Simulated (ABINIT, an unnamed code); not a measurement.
# AlAs (F-43m): third-order response, part 2 of 3

Wanted: vibrational spectra of AlAs (F-43m) from linear and non-linear response.

ABINIT 10.8.3; DFT LDA, scalar-relativistic, plane waves, HGH norm-conserving pseudopotentials.

So far. Step 3 (Ground state): The cell stands at -0.29 GPa: the relaxation ran with a smoothed cutoff and on another k mesh. Step 5 (Linear response at Γ): The acoustic modes at Γ come out as far as 1.7 cm⁻¹ from zero, where they should vanish, a small numerical error; the Born charges miss their sum rule by 0.0043 e, which is good. The relaxed cell has a = 5.613 Å (conventional setting).

**6. Modes with the sum rule**

anaddb reads the merged derivatives, imposes the acoustic sum rule and charge neutrality, and adds the LO-TO term along chosen directions.

File anaddb.abi:

```
ddb_filepath "gamma_DDB"
output_file "anaddb.abo"
outdata_prefix "anaddb"
asr 1
chneut 1
enunit 2
eivec 1
nph1l 1
qph1l 0.0 0.0 0.0 1.0
dieflag 1
nph2l 3
qph2l 
    1.0 0.0 0.0 0.0
    0.0 0.0 1.0 0.0
    1.0 1.0 1.0 0.0
nlflag 1
ramansr 1
alphon 1
prtmbm 1
```

File mrgddb.in:

```
gamma_DDB
merged
3
dfpt_gammao_DS2_DDB
dfpt_gammao_DS3_DDB
gso_DDB
```

On the command line:

```console
mrgddb < mrgddb.in > mrgddb.log
OMP_NUM_THREADS=1 anaddb anaddb.abi > anaddb.log
```

anaddb.abo, the main output file:

```text
[banners, grids, parts of the stress and lines that vanish by symmetry left out]
-outvars_anaddb: echo values of input variables ----------------------

 Flags :
[...]
Dielectric Tensor and Effective Charges
[...]
Effective charge tensors after
[...]
1          1       -0.000000001       -0.000000000       -0.000000000
[...]
1          2        0.000000001       -0.000000001       -0.098886141
[...]
1          3       -0.000000001       -0.098886141       -0.000000001
[...]
2          1        0.000000001        0.000000000        0.000000000
[...]
2          2       -0.000000001        0.000000001        0.098886141
[...]
2          3        0.000000001        0.098886141        0.000000001
[...]
Phonon wavevector (reduced coordinates) :  0.00000  0.00000  0.00000
 Phonon energies in Hartree :
[...]
Phonon energies in meV     :
-  0.000000E+00  0.000000E+00  0.000000E+00  4.432567E+01  4.432567E+01
-  4.432567E+01
 Phonon frequencies in cm-1    :
-  0.000000E+00  0.000000E+00  0.000000E+00  3.575106E+02  3.575106E+02
-  3.575106E+02
 Phonon frequencies in Thz     :
-  0.000000E+00  0.000000E+00  0.000000E+00  1.071790E+01  1.071790E+01
-  1.071790E+01
 Phonon energies in Kelvin  :
-  0.000000E+00  0.000000E+00  0.000000E+00  5.143780E+02  5.143780E+02
-  5.143780E+02
[...]
-  1  0.00000000E+00  0.00000000E+00  2.32020408E-03
-     0.00000000E+00  0.00000000E+00  0.00000000E+00
-  2  0.00000000E+00  0.00000000E+00  2.32020410E-03
-     0.00000000E+00  0.00000000E+00  0.00000000E+00
[...]
-  1  0.00000000E+00 -2.32020407E-03  0.00000000E+00
-     0.00000000E+00  0.00000000E+00  0.00000000E+00
-  2  0.00000000E+00 -2.32020410E-03  0.00000000E+00
-     0.00000000E+00  0.00000000E+00  0.00000000E+00
[...]
-  1  2.32020408E-03  0.00000000E+00  0.00000000E+00
-     0.00000000E+00  0.00000000E+00  0.00000000E+00
-  2  2.32020410E-03  0.00000000E+00  0.00000000E+00
-     0.00000000E+00  0.00000000E+00  0.00000000E+00
[...]
-  1  0.00000000E+00  0.00000000E+00 -3.86630690E-03
-     0.00000000E+00  0.00000000E+00  0.00000000E+00
-  2  0.00000000E+00  0.00000000E+00  1.39237447E-03
-     0.00000000E+00  0.00000000E+00  0.00000000E+00
[...]
-  1  0.00000000E+00  3.86630690E-03  0.00000000E+00
-     0.00000000E+00  0.00000000E+00  0.00000000E+00
-  2  0.00000000E+00 -1.39237447E-03  0.00000000E+00
-     0.00000000E+00  0.00000000E+00  0.00000000E+00
[...]
-  1  3.86630690E-03  0.00000000E+00  0.00000000E+00
-     0.00000000E+00  0.00000000E+00  0.00000000E+00
-  2 -1.39237447E-03  0.00000000E+00  0.00000000E+00
-     0.00000000E+00  0.00000000E+00  0.00000000E+00
[...]
-     1         -0.000000    -0.000000    -0.000000     0.000000
-     2         -0.000000     0.000000    -0.000000     0.000000
-     3         -0.000000    -0.000000    -0.000000     0.000000
-     4         -0.000000     0.000000    -2.740004     2.740004
-     5          0.000000     2.740004    -0.000000     2.740004
-     6          2.740004     0.000000    -0.000000     2.740004
[...]
-   1     Real    0.0000E+00  0.0000E+00  0.0000E+00  0.0000E+00  0.0000E+00  0.0000E+00  0.0000E+00
[...]
-   2     Real    0.0000E+00  0.0000E+00  0.0000E+00  0.0000E+00  0.0000E+00  0.0000E+00  0.0000E+00
[...]
-   3     Real    0.0000E+00  0.0000E+00  0.0000E+00  0.0000E+00  0.0000E+00  0.0000E+00  0.0000E+00
[...]
-   4     Real    0.0000E+00  0.0000E+00  1.2678E-04  0.0000E+00  0.0000E+00  0.0000E+00  1.2678E-04
[...]
-   5     Real    0.0000E+00  1.2678E-04  0.0000E+00  0.0000E+00  0.0000E+00  0.0000E+00  1.2678E-04
[...]
-   6     Real    1.2678E-04  0.0000E+00  0.0000E+00  0.0000E+00  0.0000E+00  0.0000E+00  1.2678E-04
[...]
-         0.000000000       0.000000000       0.000000000
-         0.000000000       0.000000000       0.000000000
[...]
Phonon at Gamma, with non-analyticity in the
[...]
Phonon energies in Hartree :
[...]
Phonon energies in meV     :
-  0.000000E+00  0.000000E+00  0.000000E+00  4.432567E+01  4.432567E+01
-  4.883988E+01
 Phonon frequencies in cm-1    :
-  0.000000E+00  0.000000E+00  0.000000E+00  3.575106E+02  3.575106E+02
-  3.939202E+02
 Phonon frequencies in Thz     :
-  0.000000E+00  0.000000E+00  0.000000E+00  1.071790E+01  1.071790E+01
-  1.180943E+01
 Phonon energies in Kelvin  :
-  0.000000E+00  0.000000E+00  0.000000E+00  5.143780E+02  5.143780E+02
-  5.667633E+02
[...]
-  1  0.00000000E+00  0.00000000E+00  2.32020408E-03
[...]
-  2  0.00000000E+00  0.00000000E+00  2.32020410E-03
[...]
Phonon at Gamma, with non-analyticity in the
[...]
Phonon energies in Hartree :
[...]
Phonon energies in meV     :
-  0.000000E+00  0.000000E+00  0.000000E+00  4.432567E+01  4.432567E+01
-  4.883988E+01
 Phonon frequencies in cm-1    :
-  0.000000E+00  0.000000E+00  0.000000E+00  3.575106E+02  3.575106E+02
-  3.939202E+02
 Phonon frequencies in Thz     :
-  0.000000E+00  0.000000E+00  0.000000E+00  1.071790E+01  1.071790E+01
-  1.180943E+01
 Phonon energies in Kelvin  :
-  0.000000E+00  0.000000E+00  0.000000E+00  5.143780E+02  5.143780E+02
-  5.667633E+02
[...]
Phonon at Gamma, with non-analyticity in the
[...]
Phonon energies in Hartree :
[...]
Phonon energies in meV     :
-  0.000000E+00  0.000000E+00  0.000000E+00  4.432567E+01  4.432567E+01
-  4.883988E+01
 Phonon frequencies in cm-1    :
-  0.000000E+00  0.000000E+00  0.000000E+00  3.575106E+02  3.575106E+02
-  3.939202E+02
 Phonon frequencies in Thz     :
-  0.000000E+00  0.000000E+00  0.000000E+00  1.071790E+01  1.071790E+01
-  1.180943E+01
 Phonon energies in Kelvin  :
-  0.000000E+00  0.000000E+00  0.000000E+00  5.143780E+02  5.143780E+02
-  5.667633E+02
[...]
-  1  0.00000000E+00 -2.32020407E-03 -2.13546102E-07
[...]
-  2  0.00000000E+00 -2.32020409E-03 -2.13544511E-07
[...]
-  1  2.32020408E-03  0.00000000E+00  0.00000000E+00
[...]
-  2  2.32020410E-03  0.00000000E+00  0.00000000E+00
[...]
-  1  5.69043686E-04  2.40458702E-03 -2.97363071E-03
[...]
-  2 -2.04929904E-04 -8.65964774E-04  1.07089468E-03
[...]
-  1  3.10511545E-03 -2.04536401E-03 -1.05975144E-03
[...]
-  2 -1.11824633E-03  7.36597666E-04  3.81648660E-04
[...]
-         0.000000000       0.000000000       0.000000000
-         0.000000000       0.000000000       0.000000000
[...]
-         0.000000000       0.006907429      -0.005585600
-         0.006907429      -0.000000000      -0.001321828
-        -0.005585600      -0.001321828       0.000000000
[...]
-        -0.000000000       0.002461690       0.004751164
-         0.002461690       0.000000000      -0.007212854
-         0.004751164      -0.007212854       0.000000000
[...]
Direction                     Dielectric constant
[...]
0.00000   0.00000   1.00000     11.41671988
   1.00000   1.00000   1.00000     11.41671988
-
```

Read from the output:

```
mean static dielectric constant      : 11.42
highest mode moved by the LO-TO term : 393.9 cm⁻¹
```

No LO-TO term; unit eigenvectors of the mass-weighted matrix, from anaddb's displacements. Modes at Γ, with each element's share of the kinetic energy:

```
mode  frequency (cm⁻¹)  symmetry  Al %  As %
   1               0.0  acoustic    26    74
   2               0.0  acoustic    26    74
   3               0.0  acoustic    26    74
   4             357.5        T2    74    26
   5             357.5        T2    74    26
   6             357.5        T2    74    26
```

Displacements in mode 4 (357.5 cm⁻¹), the largest set to 1:
```
Al1  0.00  0.00 -1.00
As2  0.00  0.00  0.36
```

Trace of the oscillator strength, degenerate modes summed. Infrared lines, with heights relative to the strongest:

```
position (cm⁻¹)  lines merged  IR intensity, relative
            358             3                     100
```

From anaddb's Raman susceptibilities, degenerate modes summed; transverse modes, the longitudinal lines of polar modes are not listed. Lines of the Raman spectrum (strongest = 100):

```
position (cm⁻¹)  lines merged  Raman activity (Å⁴/amu), powder, relative
            358             3                                        100
```

Static dielectric tensor (ions relaxed, fixed cell):

```
11.42  0.00  0.00
 0.00 11.42  0.00
 0.00  0.00 11.42
```

Non-linear optical d (pm/V). Tensor:

```
field along  xx  yy  zz     yz     xz     xy
          x   0   0   0  31.94      0      0
          y   0   0   0      0  31.94      0
          z   0   0   0      0      0  31.94
```

The rule moves no optical mode by more than 0.1 cm⁻¹.

**7. Sum rules set otherwise (asr 0)**

Without the rule the raw error of the acoustic modes shows.

Edit anaddb.abi of step 6 so:

```diff
@@ -3,4 +3,4 @@
 outdata_prefix "anaddb"
-asr 1
-chneut 1
+asr 0
+chneut 0
 enunit 2
```

mrgddb.in is that of step 6.

anaddb.abo, the main output file:

```text
[banners, grids, parts of the stress and lines that vanish by symmetry left out]
-outvars_anaddb: echo values of input variables ----------------------

 Flags :
[...]
Dielectric Tensor and Effective Charges
[...]
Effective charge tensors after
[...]
1          1       -0.000000001       -0.000000000       -0.000000000
[...]
1          2        0.000000001       -0.000000001       -0.098886141
[...]
1          3       -0.000000001       -0.098886141       -0.000000001
[...]
2          1        0.000000001        0.000000000        0.000000000
[...]
2          2       -0.000000001        0.000000001        0.098886141
[...]
2          3        0.000000001        0.098886141        0.000000001
[...]
Phonon wavevector (reduced coordinates) :  0.00000  0.00000  0.00000
 Phonon energies in Hartree :
[...]
Phonon energies in meV     :
-  2.058393E-01  2.058393E-01  2.058393E-01  4.432580E+01  4.432580E+01
-  4.432580E+01
 Phonon frequencies in cm-1    :
-  1.660206E+00  1.660206E+00  1.660206E+00  3.575117E+02  3.575117E+02
-  3.575117E+02
 Phonon frequencies in Thz     :
-  4.977171E-02  4.977172E-02  4.977172E-02  1.071793E+01  1.071793E+01
-  1.071793E+01
 Phonon energies in Kelvin  :
-  2.388666E+00  2.388666E+00  2.388666E+00  5.143795E+02  5.143795E+02
-  5.143795E+02
[...]
-  1  0.00000000E+00  3.00961049E-07  2.32026114E-03
-     0.00000000E+00  0.00000000E+00  0.00000000E+00
-  2  0.00000000E+00  3.00950981E-07  2.32018353E-03
-     0.00000000E+00  0.00000000E+00  0.00000000E+00
[...]
-  1  0.00000000E+00  2.32026114E-03 -3.00963881E-07
-     0.00000000E+00  0.00000000E+00  0.00000000E+00
-  2  0.00000000E+00  2.32018352E-03 -3.00953813E-07
-     0.00000000E+00  0.00000000E+00  0.00000000E+00
[...]
-  1  2.32026116E-03  0.00000000E+00  0.00000000E+00
-     0.00000000E+00  0.00000000E+00  0.00000000E+00
-  2  2.32018354E-03  0.00000000E+00  0.00000000E+00
-     0.00000000E+00  0.00000000E+00  0.00000000E+00
[...]
-  1  0.00000000E+00  0.00000000E+00  3.86627264E-03
-     0.00000000E+00  0.00000000E+00  0.00000000E+00
-  2  0.00000000E+00  0.00000000E+00 -1.39240873E-03
-     0.00000000E+00  0.00000000E+00  0.00000000E+00
[...]
-  1  2.25447077E-07  3.86627264E-03  0.00000000E+00
-     0.00000000E+00  0.00000000E+00  0.00000000E+00
-  2  0.00000000E+00 -1.39240873E-03  0.00000000E+00
-     0.00000000E+00  0.00000000E+00  0.00000000E+00
[...]
-  1  3.86627264E-03 -2.25447077E-07  0.00000000E+00
-     0.00000000E+00  0.00000000E+00  0.00000000E+00
-  2 -1.39240873E-03  0.00000000E+00  0.00000000E+00
-     0.00000000E+00  0.00000000E+00  0.00000000E+00
[...]
-     1         -0.000000    -0.000000    -0.002988     0.002988
-     2         -0.000000    -0.002988     0.000000     0.002988
-     3         -0.002988    -0.000000    -0.000000     0.002988
-     4          0.000000     0.000000     2.738724     2.738724
-     5          0.000000     2.738724    -0.000000     2.738724
-     6          2.738724    -0.000000    -0.000000     2.738724
[...]
-   1     Real    0.0000E+00  0.0000E+00  9.6102E-11  0.0000E+00  0.0000E+00  0.0000E+00  9.6102E-11
[...]
-   2     Real    0.0000E+00  9.6102E-11  0.0000E+00  0.0000E+00  0.0000E+00  0.0000E+00  9.6102E-11
[...]
-   3     Real    9.6102E-11  0.0000E+00  0.0000E+00  0.0000E+00  0.0000E+00  0.0000E+00  9.6102E-11
[...]
-   4     Real    0.0000E+00  0.0000E+00  1.2666E-04  0.0000E+00  0.0000E+00  0.0000E+00  1.2666E-04
[...]
-   5     Real    0.0000E+00  1.2666E-04  0.0000E+00  0.0000E+00  0.0000E+00  0.0000E+00  1.2666E-04
[...]
-   6     Real    1.2666E-04  0.0000E+00  0.0000E+00  0.0000E+00  0.0000E+00  0.0000E+00  1.2666E-04
[...]
-        -0.000000000      -0.000000133      -0.000000000
-        -0.000000133       0.000000000      -0.000000000
[...]
Phonon at Gamma, with non-analyticity in the
[...]
Phonon energies in Hartree :
[...]
Phonon energies in meV     :
-  2.058393E-01  2.058393E-01  2.064763E-01  4.432580E+01  4.432580E+01
-  4.883594E+01
 Phonon frequencies in cm-1    :
-  1.660206E+00  1.660206E+00  1.665343E+00  3.575117E+02  3.575117E+02
-  3.938884E+02
 Phonon frequencies in Thz     :
-  4.977171E-02  4.977172E-02  4.992574E-02  1.071793E+01  1.071793E+01
-  1.180848E+01
 Phonon energies in Kelvin  :
-  2.388666E+00  2.388666E+00  2.396057E+00  5.143795E+02  5.143795E+02
-  5.667175E+02
[...]
-  1  0.00000000E+00  3.00676061E-07  2.32026114E-03
[...]
-  2  0.00000000E+00  3.00666003E-07  2.32018353E-03
[...]
Phonon at Gamma, with non-analyticity in the
[...]
Phonon energies in Hartree :
[...]
Phonon energies in meV     :
-  2.058393E-01  2.058393E-01  2.064762E-01  4.432580E+01  4.432580E+01
-  4.883594E+01
 Phonon frequencies in cm-1    :
-  1.660206E+00  1.660206E+00  1.665343E+00  3.575117E+02  3.575117E+02
-  3.938884E+02
 Phonon frequencies in Thz     :
-  4.977172E-02  4.977172E-02  4.992573E-02  1.071793E+01  1.071793E+01
-  1.180848E+01
 Phonon energies in Kelvin  :
-  2.388666E+00  2.388666E+00  2.396057E+00  5.143795E+02  5.143795E+02
-  5.667175E+02
[...]
Phonon at Gamma, with non-analyticity in the
[...]
Phonon energies in Hartree :
[...]
Phonon energies in meV     :
-  2.058393E-01  2.058393E-01  2.064762E-01  4.432580E+01  4.432580E+01
-  4.883594E+01
 Phonon frequencies in cm-1    :
-  1.660206E+00  1.660206E+00  1.665343E+00  3.575117E+02  3.575117E+02
-  3.938884E+02
 Phonon frequencies in Thz     :
-  4.977172E-02  4.977172E-02  4.992573E-02  1.071793E+01  1.071793E+01
-  1.180848E+01
 Phonon energies in Kelvin  :
-  2.388666E+00  2.388666E+00  2.396057E+00  5.143795E+02  5.143795E+02
-  5.667175E+02
[...]
-  1  1.88056991E-03 -1.13871411E-03 -7.41888717E-04
[...]
-  2  1.88050700E-03 -1.13867601E-03 -7.41863896E-04
[...]
-  1  1.33996206E-03  1.33994134E-03  1.33993444E-03
[...]
-  2  1.33945132E-03  1.33943061E-03  1.33942370E-03
[...]
-  1  5.69095048E-04  2.40452856E-03 -2.97362361E-03
[...]
-  2 -2.04955259E-04 -8.65972699E-04  1.07092796E-03
[...]
-  1  3.10507760E-03 -2.04538957E-03 -1.05968803E-03
[...]
-  2 -1.11827012E-03  7.36631519E-04  3.81638597E-04
[...]
-         0.000001014       0.000000000       0.000001014
-         0.000001014       0.000001014       0.000000000
[...]
-         0.000000000       0.006907473      -0.005585514
-         0.006907473      -0.000000000      -0.001321959
-        -0.005585514      -0.001321959       0.000000000
[...]
-        -0.000000000       0.002461565       0.004751265
-         0.002461565       0.000000000      -0.007212830
-         0.004751265      -0.007212830       0.000000000
[...]
Direction                     Dielectric constant
[...]
0.00000   0.00000   1.00000     11.41480862
   1.00000   1.00000   1.00000     11.41480862
-
```

Read from the output:

```
mean static dielectric constant : 11.41
```

Zone-centre frequencies as printed; negative means imaginary. Modes:

```
mode  frequency (cm⁻¹)
   1              1.66
   2              1.66
   3              1.66
   4             357.5
   5             357.5
   6             357.5
```

[end of part 2 of 3]

[Host names and launcher messages were left out of these logs when they were recorded.]

[Logs are printed without paths, hosts, clocks, repeated set-up lines and the standing remarks that a program may print on its own settings, such as how far it seeks lower states.]

[Hosts, paths, dates, database ids (printed as entryN), source tags and the programs' standing remarks are cut or masked in the printed files.]
